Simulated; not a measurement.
# Zr_Si (−1) in a 126-atom cell of Si3N4 (P6_3/m)

Wanted: the geometry of Zr_Si at charge −1 in Si3N4 (P6_3/m), and the states that it brings. We take a cell of 126 host atoms with 1 Si taken out and 1 Zr put in.

Method: plane-wave PAW DFT, PBEsol; relaxation and single points of a defect supercell at fixed charge in a uniform background.

### 1. The starting structure

The cell holds 126 atoms: 53 Si, 72 N and 1 Zr. Its edges and angles: a = 13.206 Å, b = 13.206 Å, c = 8.731 Å, α = 90.0°, β = 90.0°, γ = 120.0°. It derives from Si3N4 (space group P6_3/m). Nearest the centre at fractional (0.353, 0.473, 0.583): Zr44 at 0.00 Å, N62 at 1.73 Å, N113 at 1.74 Å, N71 at 1.74 Å, N67 at 1.74 Å, Si86 at 2.91 Å, Si2 at 2.91 Å, Si56 at 3.00 Å. The cell carries charge −1.

Screening for the image-charge correction: ε∞ = (4.29, 4.29, 4.37), ε0 = (8.29, 8.29, 8.25), from a response run on this crystal (DFPT, PBEsol) at that run's own cell.

The cell's shortest repeat is 8.7 Å.

The run is spin-polarised, with the moment locked to 1 μB.

### 2. Geometry, PBEsol

Each atom starts 0.05 Å or so off its site in a random direction: a symmetric start keeps its symmetry, and would miss off-centre moves and Jahn–Teller distortions. Forces are taken at one point at (¼, ¼, ¼). The cell holds 1 electron more than the neutral one, with a uniform background that keeps it neutral on the whole. The electron count is odd, so at least one spin is unpaired; this run locks the moment at 1 μB.

Input file qm1_M1.relax/input.yaml:

```yaml
crystal:
  lattice:
    - [11.43668588, 6.60297367, 0.0]
    - [-11.43668588, 6.60297367, 0.0]
    - [0.0, 0.0, 8.73076733]
  atoms:
    - { symbol: Si, position: [0.01950046, 0.80655545, 0.25] }
    - { symbol: Si, position: [0.3528338, 0.47322211, 0.25] }
    - { symbol: Si, position: [0.68616713, 0.13988878, 0.25] }
    - { symbol: Si, position: [0.21294502, 0.01950046, 0.08333333] }
    - { symbol: Si, position: [0.54627835, 0.68616713, 0.08333333] }
    - { symbol: Si, position: [0.87961168, 0.3528338, 0.08333333] }
    - { symbol: Si, position: [0.13988878, 0.45372165, 0.08333333] }
    - { symbol: Si, position: [0.47322211, 0.12038832, 0.08333333] }
    - { symbol: Si, position: [0.80655545, 0.78705498, 0.08333333] }
    - { symbol: Si, position: [0.19344455, 0.21294502, 0.25] }
    - { symbol: Si, position: [0.52677789, 0.87961168, 0.25] }
    - { symbol: Si, position: [0.86011122, 0.54627835, 0.25] }
    - { symbol: Si, position: [0.12038832, 0.6471662, 0.25] }
    - { symbol: Si, position: [0.45372165, 0.31383287, 0.25] }
    - { symbol: Si, position: [0.78705498, 0.98049954, 0.25] }
    - { symbol: Si, position: [0.31383287, 0.86011122, 0.08333333] }
    - { symbol: Si, position: [0.6471662, 0.52677789, 0.08333333] }
    - { symbol: Si, position: [0.98049954, 0.19344455, 0.08333333] }
    - { symbol: "N", position: [0.0, 0.66666667, 0.25] }
    - { symbol: "N", position: [0.33333333, 0.33333333, 0.25] }
    - { symbol: "N", position: [0.66666667, 0.0, 0.25] }
    - { symbol: "N", position: [0.0, 0.33333333, 0.08333333] }
    - { symbol: "N", position: [0.33333333, 0.0, 0.08333333] }
    - { symbol: "N", position: [0.66666667, 0.66666667, 0.08333333] }
    - { symbol: "N", position: [0.21345843, 0.45653274, 0.25] }
    - { symbol: "N", position: [0.54679176, 0.12319941, 0.25] }
    - { symbol: "N", position: [0.8801251, 0.78986608, 0.25] }
    - { symbol: "N", position: [0.09025902, 0.8801251, 0.08333333] }
    - { symbol: "N", position: [0.42359235, 0.54679176, 0.08333333] }
    - { symbol: "N", position: [0.75692569, 0.21345843, 0.08333333] }
    - { symbol: "N", position: [0.12319941, 0.57640765, 0.08333333] }
    - { symbol: "N", position: [0.45653274, 0.24307431, 0.08333333] }
    - { symbol: "N", position: [0.78986608, 0.90974098, 0.08333333] }
    - { symbol: "N", position: [0.21013392, 0.09025902, 0.25] }
    - { symbol: "N", position: [0.54346726, 0.75692569, 0.25] }
    - { symbol: "N", position: [0.87680059, 0.42359235, 0.25] }
    - { symbol: "N", position: [0.1198749, 0.21013392, 0.08333333] }
    - { symbol: "N", position: [0.45320824, 0.87680059, 0.08333333] }
    - { symbol: "N", position: [0.78654157, 0.54346726, 0.08333333] }
    - { symbol: "N", position: [0.24307431, 0.78654157, 0.25] }
    - { symbol: "N", position: [0.57640765, 0.45320824, 0.25] }
    - { symbol: "N", position: [0.90974098, 0.1198749, 0.25] }
    - { symbol: Si, position: [0.01950046, 0.80655545, 0.58333333] }
    - { symbol: Zr, position: [0.3528338, 0.47322211, 0.58333333] }
    - { symbol: Si, position: [0.68616713, 0.13988878, 0.58333333] }
    - { symbol: Si, position: [0.21294502, 0.01950046, 0.41666667] }
    - { symbol: Si, position: [0.54627835, 0.68616713, 0.41666667] }
    - { symbol: Si, position: [0.87961168, 0.3528338, 0.41666667] }
    - { symbol: Si, position: [0.13988878, 0.45372165, 0.41666667] }
    - { symbol: Si, position: [0.47322211, 0.12038832, 0.41666667] }
    - { symbol: Si, position: [0.80655545, 0.78705498, 0.41666667] }
    - { symbol: Si, position: [0.19344455, 0.21294502, 0.58333333] }
    - { symbol: Si, position: [0.52677789, 0.87961168, 0.58333333] }
    - { symbol: Si, position: [0.86011122, 0.54627835, 0.58333333] }
    - { symbol: Si, position: [0.12038832, 0.6471662, 0.58333333] }
    - { symbol: Si, position: [0.45372165, 0.31383287, 0.58333333] }
    - { symbol: Si, position: [0.78705498, 0.98049954, 0.58333333] }
    - { symbol: Si, position: [0.31383287, 0.86011122, 0.41666667] }
    - { symbol: Si, position: [0.6471662, 0.52677789, 0.41666667] }
    - { symbol: Si, position: [0.98049954, 0.19344455, 0.41666667] }
    - { symbol: "N", position: [0.0, 0.66666667, 0.58333333] }
    - { symbol: "N", position: [0.33333333, 0.33333333, 0.58333333] }
    - { symbol: "N", position: [0.66666667, 0.0, 0.58333333] }
    - { symbol: "N", position: [0.0, 0.33333333, 0.41666667] }
    - { symbol: "N", position: [0.33333333, 0.0, 0.41666667] }
    - { symbol: "N", position: [0.66666667, 0.66666667, 0.41666667] }
    - { symbol: "N", position: [0.21345843, 0.45653274, 0.58333333] }
    - { symbol: "N", position: [0.54679176, 0.12319941, 0.58333333] }
    - { symbol: "N", position: [0.8801251, 0.78986608, 0.58333333] }
    - { symbol: "N", position: [0.09025902, 0.8801251, 0.41666667] }
    - { symbol: "N", position: [0.42359235, 0.54679176, 0.41666667] }
    - { symbol: "N", position: [0.75692569, 0.21345843, 0.41666667] }
    - { symbol: "N", position: [0.12319941, 0.57640765, 0.41666667] }
    - { symbol: "N", position: [0.45653274, 0.24307431, 0.41666667] }
    - { symbol: "N", position: [0.78986608, 0.90974098, 0.41666667] }
    - { symbol: "N", position: [0.21013392, 0.09025902, 0.58333333] }
    - { symbol: "N", position: [0.54346726, 0.75692569, 0.58333333] }
    - { symbol: "N", position: [0.87680059, 0.42359235, 0.58333333] }
    - { symbol: "N", position: [0.1198749, 0.21013392, 0.41666667] }
    - { symbol: "N", position: [0.45320824, 0.87680059, 0.41666667] }
    - { symbol: "N", position: [0.78654157, 0.54346726, 0.41666667] }
    - { symbol: "N", position: [0.24307431, 0.78654157, 0.58333333] }
    - { symbol: "N", position: [0.57640765, 0.45320824, 0.58333333] }
    - { symbol: "N", position: [0.90974098, 0.1198749, 0.58333333] }
    - { symbol: Si, position: [0.01950046, 0.80655545, 0.91666667] }
    - { symbol: Si, position: [0.3528338, 0.47322211, 0.91666667] }
    - { symbol: Si, position: [0.68616713, 0.13988878, 0.91666667] }
    - { symbol: Si, position: [0.21294502, 0.01950046, 0.75] }
    - { symbol: Si, position: [0.54627835, 0.68616713, 0.75] }
    - { symbol: Si, position: [0.87961168, 0.3528338, 0.75] }
    - { symbol: Si, position: [0.13988878, 0.45372165, 0.75] }
    - { symbol: Si, position: [0.47322211, 0.12038832, 0.75] }
    - { symbol: Si, position: [0.80655545, 0.78705498, 0.75] }
    - { symbol: Si, position: [0.19344455, 0.21294502, 0.91666667] }
    - { symbol: Si, position: [0.52677789, 0.87961168, 0.91666667] }
    - { symbol: Si, position: [0.86011122, 0.54627835, 0.91666667] }
    - { symbol: Si, position: [0.12038832, 0.6471662, 0.91666667] }
    - { symbol: Si, position: [0.45372165, 0.31383287, 0.91666667] }
    - { symbol: Si, position: [0.78705498, 0.98049954, 0.91666667] }
    - { symbol: Si, position: [0.31383287, 0.86011122, 0.75] }
    - { symbol: Si, position: [0.6471662, 0.52677789, 0.75] }
    - { symbol: Si, position: [0.98049954, 0.19344455, 0.75] }
    - { symbol: "N", position: [0.0, 0.66666667, 0.91666667] }
    - { symbol: "N", position: [0.33333333, 0.33333333, 0.91666667] }
    - { symbol: "N", position: [0.66666667, 0.0, 0.91666667] }
    - { symbol: "N", position: [0.0, 0.33333333, 0.75] }
    - { symbol: "N", position: [0.33333333, 0.0, 0.75] }
    - { symbol: "N", position: [0.66666667, 0.66666667, 0.75] }
    - { symbol: "N", position: [0.21345843, 0.45653274, 0.91666667] }
    - { symbol: "N", position: [0.54679176, 0.12319941, 0.91666667] }
    - { symbol: "N", position: [0.8801251, 0.78986608, 0.91666667] }
    - { symbol: "N", position: [0.09025902, 0.8801251, 0.75] }
    - { symbol: "N", position: [0.42359235, 0.54679176, 0.75] }
    - { symbol: "N", position: [0.75692569, 0.21345843, 0.75] }
    - { symbol: "N", position: [0.12319941, 0.57640765, 0.75] }
    - { symbol: "N", position: [0.45653274, 0.24307431, 0.75] }
    - { symbol: "N", position: [0.78986608, 0.90974098, 0.75] }
    - { symbol: "N", position: [0.21013392, 0.09025902, 0.91666667] }
    - { symbol: "N", position: [0.54346726, 0.75692569, 0.91666667] }
    - { symbol: "N", position: [0.87680059, 0.42359235, 0.91666667] }
    - { symbol: "N", position: [0.1198749, 0.21013392, 0.75] }
    - { symbol: "N", position: [0.45320824, 0.87680059, 0.75] }
    - { symbol: "N", position: [0.78654157, 0.54346726, 0.75] }
    - { symbol: "N", position: [0.24307431, 0.78654157, 0.91666667] }
    - { symbol: "N", position: [0.57640765, 0.45320824, 0.91666667] }
    - { symbol: "N", position: [0.90974098, 0.1198749, 0.91666667] }
  host:
    repeats: [1, 1, 3]
    atoms:
      - { symbol: Si, position: [0.01950046, 0.80655545, 0.75] }
      - { symbol: Si, position: [0.3528338, 0.47322211, 0.75] }
      # ... 40 more atoms of the perfect host
total_charge: -1
basis:
  ecutwfc: 420
  xc_grid: 2
hamiltonian:
  xc: pbesol
  pseudopotentials: { kind: paw, paw: { folder: soft_1 }, xc_functional: pbe }
kpoints:
  mp_grid: { grid: [1, 1, 1], shift: [0.25, 0.25, 0.25] }
magnetization:
  spin_polarized: true
  initial_magnetization: 1
  spin_locking: { lock_magnetization: hard }
scf:
  occupations: { method: fixed }
  max_iter: 60
output:
  forces: true
  charged_corrections:
    epsilon: [4.29, 4.29, 4.37]
    static_epsilon: [8.29, 8.29, 8.25]
    defect_position: [0.352834, 0.473222, 0.583333]
relax:
  f_tol: 0.02
  max_steps: 80
  random_displacement: { amplitude: 0.05, seed: 4636 }
checkpoint:
  write: "../qm1_M1.relax.run"
  compress: false
  write_wavefunctions: true
  write_every: 100000
```

Command:

```bash
> dft run input.yaml --threads 4 --pin off --max-ram 15073MiB --backend cpu --events-out ev --progress --plain --runs-dir out
```

Numbers of over 12 decimals in the logs are rounded to 6 here.

Output:

```text
[... repeated set-up lines and file paths are left out, and long positions are rounded to six places ...]
Engine: dft, x86_64-unknown-linux-gnu
Pseudopotentials: kind: paw
Pseudopotential: Si, paw, valence charge 4, recommended cutoff 420 eV (normal), soft_1/Si.paw
Pseudopotential: N, paw, valence charge 5, recommended cutoff 420 eV (normal), soft_1/N.paw
Pseudopotential: Zr, paw, valence charge 12, recommended cutoff 420 eV (normal), soft_1/Zr.paw
Functional definition: PBEsol
  exchange = pbesol_x
  correlation = pbesol_c
Crystal: 126 atoms, lattice volume = 1318.628 Å³
Basis set: ecut = 420 eV, 25805 PW (Γ), exchange–correlation on 180×180×120 points (8 copies of the dense FFT grid, shifted against one another)
Bands: 419, of which v1, the nominal top of the filled ones, is band 293 counted from 1 (292 counted from 0)
Symmetry: 1 space group operations
k-points: 1
Non-local potential: Si, projectors of the file, l = 0: 2, l = 1: 2, l = 2: 1
Non-local potential: N, projectors of the file, l = 0: 2, l = 1: 2, l = 2: 1
Non-local potential: Zr, projectors of the file, l = 0: 3, l = 1: 2, l = 2: 2, l = 3: 1
PAW form: soft (Blöchl's): semilocal exchange-correlation on the pseudo side does not see the compensation charge
PAW frozen core: Si, regenerated for the run's functional, and the local potential with it (the file was generated under x = pbe(κ = 0.804, μ = 0.219515), c = pbe(β = 0.066725))
PAW frozen core: N, regenerated for the run's functional, and the local potential with it (the file was generated under x = pbe(κ = 0.804, μ = 0.219515), c = pbe(β = 0.066725))
PAW frozen core: Zr, regenerated for the run's functional, and the local potential with it (the file was generated under x = pbe(κ = 0.804, μ = 0.219515), c = pbe(β = 0.066725))
PAW one-centre angular grid: Si, 110 points (default); XC on 64 Gauss nodes
PAW one-centre angular grid: N, 110 points (default); XC on 64 Gauss nodes
PAW one-centre angular grid: Zr, 590 points (default); XC on 64 Gauss nodes
Initial density: superposition of atomic densities (chi_scale 0.1, normalization cell, long waves kept (reshape's long-wave potential 0.42 eV rms))
Starting moments: Σ|m| = 1 μB on 126 of 126 sites
Initial wavefunctions: pseudopotential atomic-orbital guess
Functional: x = pbesol(κ = 0.804, μ = 0.123457), c = pbesol(β = 0.046)
SCF iter   1: F=—  HF=-64552.287776 eV  |F-HF|=—  |Δ(HF+E_count)|=         —  Δρ=7.42e-2 (↑7.42e-2 ↓7.36e-2)  dr2=3.32e2  dr2_m=2.31e-1  M=1.000 μB ∫|m|=1.033 μB  β_m=0.30  ethr=3.10e-3  ⟨swp⟩=6.0  Hψ=3314  notcnv=0  defer=248
preconditioner: auto → Resta (q_TF=auto, 2.383 Å⁻¹)  ε∞=3.6  [insulator: Δε(μ)=0.694 eV  Ē_g=15.196 eV  n_scr=282 (ndim 8)  ℏωp=24.6 eV  f_vac=0.009  ε∞_Penn≈3.6]
spin=Collinear: Resta preconditioning applied to the charge; magnetization (m = ρ↑ − ρ↓) channel mixes plain (no charge-response kernel on spin).
SCF iter   2: F=—  HF=-64473.879132 eV  |F-HF|=—  |Δ(HF+E_count)|=    7.84e1  Δρ=3.88e-2 (↑3.88e-2 ↓3.86e-2)  dr2=9.33e1  dr2_m=6.68e-2  M=1.000 μB ∫|m|=1.020 μB  β_m=0.45  ethr=3.10e-3  ⟨swp⟩=4.0  Hψ=1464  notcnv=0  defer=245
SCF iter   3: F=—  HF=-64448.612269 eV  |F-HF|=—  |Δ(HF+E_count)|=    2.53e1  Δρ=1.42e-2 (↑1.42e-2 ↓1.36e-2)  dr2=5.24e0  dr2_m=6.24e-2  M=1.000 μB ∫|m|=1.082 μB  β_m=0.64  ethr=3.10e-3  ⟨swp⟩=4.5  Hψ=1767  notcnv=0  defer=247
SCF iter   4: F=—  HF=-64447.956577 eV  |F-HF|=—  |Δ(HF+E_count)|=   6.56e-1  Δρ=4.83e-3 (↑4.83e-3 ↓4.36e-3)  dr2=1.47e0  dr2_m=7.63e-3  M=1.000 μB ∫|m|=1.098 μB  β_m=0.65  ethr=8.96e-4  ⟨swp⟩=4.0  Hψ=1326  notcnv=0  defer=249
SCF iter   5: F=—  HF=-64447.787605 eV  |F-HF|=—  |Δ(HF+E_count)|=   1.69e-1  Δρ=1.03e-3 (↑1.03e-3 ↓8.10e-4)  dr2=8.96e-2  dr2_m=9.84e-4  M=1.000 μB ∫|m|=1.090 μB  β_m=0.78  ethr=2.52e-4  ⟨swp⟩=4.5  Hψ=964  notcnv=0  defer=249
[...]
NSCF: frozen V_eff on 1 k-points
[...]
SCF converged after 3 iterations
Magnetization: 1.0000 μB (293.0000 up, 292.0000 down)
Absolute magnetization: 1.0692 μB (∫|ρ↑−ρ↓|, with the PAW one-centre terms)
Spin contamination: 0.0016 ħ² per cell (⟨S²⟩ above its minimum at these occupations)
Per-site moments (μB) at R_I (Å): [(0.0002017, 0.711551), (0.00543214, 0.682454), (6.984124454297814e-5, 0.709697), [... 123 left out ...]
Free energy (F): -64458.769872 eV
Harris-Foulkes:  -64458.769872 eV  (|F-HF|=1.23e-8)
Internal energy: -64458.769872 eV  (E = F + TS)
E sigma→0 (E₀):  -64458.769872 eV
Fermi energy:    11.557002 (↑ 11.557002, ↓ 8.101651) eV
--- Per-component energies (eV) ---
  E_band       = 415.570105
  E_kinetic    = 12268.224022
  E_local      = -19134.227762  (includes V_loc(G=0)·N_el)
  E_nonlocal   = 3736.126723
  E_hartree    = 6765.794491
  E_xc         = -7490.217126
  E_vxc        = -8290.001875  (∫ρ·V_xc dr)
  E_paw        = -38211.157563  (= ΣΔE_a)
  E_vpaw       = -1696.205175  (= ΣTr[D̂ρ^β])
  E_aug_tail   = 0.064696  (compensation charges beyond the density's cutoff)
  E_ewald      = -22397.238906
  E_core_change = 3.861553  (= ΣΔE_core)
  E_smearing   = -0.000000  (= −TS)
  E_closure    = -0.000000  (closes the sum)
  E_deformation_potential = -16.478158  (in the stress; not in F)
  Σ components = -64458.769872   (vs F -64458.769872, Δ=0.00e0)
--- Forces (eV/Å), atoms counted from 1 ---
  atom   1  Si     0.00173317     0.00196821    -0.00002724
  atom   2  Si     0.00305659    -0.00267481    -0.00521652
  [... 41 atoms left out ...]
  atom  44  Zr    -0.01618452    -0.00034150    -0.00213013
  [... 2 atoms left out ...]
  atom  47  Si    -0.00611325    -0.01111410     0.01229145
  [... 4 atoms left out ...]
  atom  52  Si    -0.00508258     0.00319958     0.00140052
  [... 3 atoms left out ...]
  atom  56  Si     0.00649247    -0.01052706    -0.00167567
  [... 5 atoms left out ...]
  atom  62  N     -0.00362398    -0.00252903     0.00207937
  [... 4 atoms left out ...]
  atom  67  N      0.00071700    -0.00222277    -0.00072333
  [... 3 atoms left out ...]
  atom  71  N      0.00206558    -0.00915574     0.01025872
  [... 14 atoms left out ...]
  atom  86  Si     0.00509133    -0.00167908     0.00186488
  [... 26 atoms left out ...]
  atom 113  N      0.00170491    -0.01327874    -0.00947958
  [... 13 atoms left out ...]
  max |Σ_I F_I| component: 7.11e-5 eV/Å
--- Charged-cell corrections in eV (Makov–Payne, q = -1.000 e, ε = [8.290, 8.290, 8.250]) ---
  F (periodic)     = -64458.769872  (uncorrected; the corrections below are reported, never added to it)
  E_corr1          = +0.218289  (monopole, q²α_M/2ε̄L, of the cell on which ε is isotropic)
  F Makov-Payne    = -64458.551583  (F + E_corr1; no measured alignment; for a localised charge, not one spread in a band: unchecked)
  no potential alignment in this run, which stands beside a crystal: run the host's input off dft write-host-input, and read the two finished runs by dft place-levels (neither reads a slab, a wire or a sheet, whose cell leaves a vacuum)
--- Band table (eV) ---
  k-point 0 ↑: bands = ["-38.1826", "-16.8455", "-16.6537", "-16.5300", [... 411 left out ...] "17.2353", "17.2840", "17.3022", "17.3195"]
  k-point 0 ↓: bands = ["-37.9538", "-16.6806", "-16.4314", "-16.1166", [... 411 left out ...] "17.2451", "17.2938", "17.3117", "17.3280"]
--- Relaxed structure (9 steps of the walk, 8 accepted, 0 SCFs on fresh bases) ---
  F+E_penalty+E_count = -64458.76987203 eV   max|allowed force component| = 1.806e-2 eV/Å
  atoms:
    - { symbol: Si, position: [0.018785, 0.804523, 0.248753] }
    - { symbol: Si, position: [0.350355, 0.474116, 0.242445] }
    [... 41 atoms left out ...]
    - { symbol: Zr, position: [0.378793, 0.479167, 0.583435] }
    [... 2 atoms left out ...]
    - { symbol: Si, position: [0.551476, 0.690796, 0.415475] }
    [... 4 atoms left out ...]
    - { symbol: Si, position: [0.187341, 0.201726, 0.583390] }
    [... 3 atoms left out ...]
    - { symbol: Si, position: [0.454008, 0.305366, 0.583355] }
    [... 5 atoms left out ...]
    - { symbol: N, position: [0.327995, 0.305610, 0.583341] }
    [... 4 atoms left out ...]
    - { symbol: N, position: [0.208043, 0.456956, 0.583400] }
    [... 3 atoms left out ...]
    - { symbol: N, position: [0.433861, 0.559508, 0.382394] }
    [... 14 atoms left out ...]
    - { symbol: Si, position: [0.350353, 0.474128, 0.924387] }
    [... 26 atoms left out ...]
    - { symbol: N, position: [0.433910, 0.559532, 0.784481] }
    [... 13 atoms left out ...]
```

Wall time 6.6 min (4 threads of Intel Xeon Platinum 8259CL at 2.50GHz (Skylake/Cascade Lake), shared host); peak memory 5.7 GiB; 25 min of CPU time.

Step by step:

```tsv
step	energy less that of the first step (eV)	largest force component (eV/Å)
1	0.0000	10.9578
2	-8.1305	3.9852
3	-10.7071	0.9083
4	-10.6485	1.7241
5	-10.9263	0.2979
6	-10.9508	0.1666
7	-10.9577	0.0704
8	-10.9584	0.0180
9	-10.9584	0.0181
```

Relaxation step 4 was tried and not accepted.

The atoms that moved most (Å, from the sites as typed, ahead of the random displacement, the mean shift of all atoms taken out):

```tsv
atom	dx	dy	dz	length
N113	-0.031	0.155	0.301	0.340
N71	-0.032	0.155	-0.300	0.339
N62	0.252	-0.215	0.000	0.332
Zr44	0.225	0.214	0.000	0.311
N76	0.018	-0.178	0.000	0.179
N83	-0.141	-0.051	0.000	0.150
N119	0.007	0.135	0.019	0.137
N35	0.007	0.135	-0.018	0.136
```

The largest force component ends at 0.0181 eV/Å, within the tolerance of 0.02 eV/Å. The energy fell by 10.96 eV, counted from the randomly displaced start.

Neighbours of Zr44 at the end:

```tsv
atom	distance (Å)
N71	1.991
N113	1.991
N62	2.041
N67	2.124
N83	2.650
Si56	2.921
Si47	2.964
Si89	2.965
Si86	2.997
Si2	2.997
```

[end of part 1 of 2]

[Logs are printed without paths, hosts, clocks, repeated set-up lines and the standing remarks that a program may print on its own settings, such as how far it seeks lower states.]

[Hosts, paths, dates, database ids (printed as entryN), source tags and the programs' standing remarks are cut or masked in the printed files.]

[A defect's name tells the site on which it was built; relaxed atoms can leave that site.]

[For some hosts the program warned that the k-mesh of the response run may be too coarse for force constants and the static dielectric constant; such warnings are not shown here.]
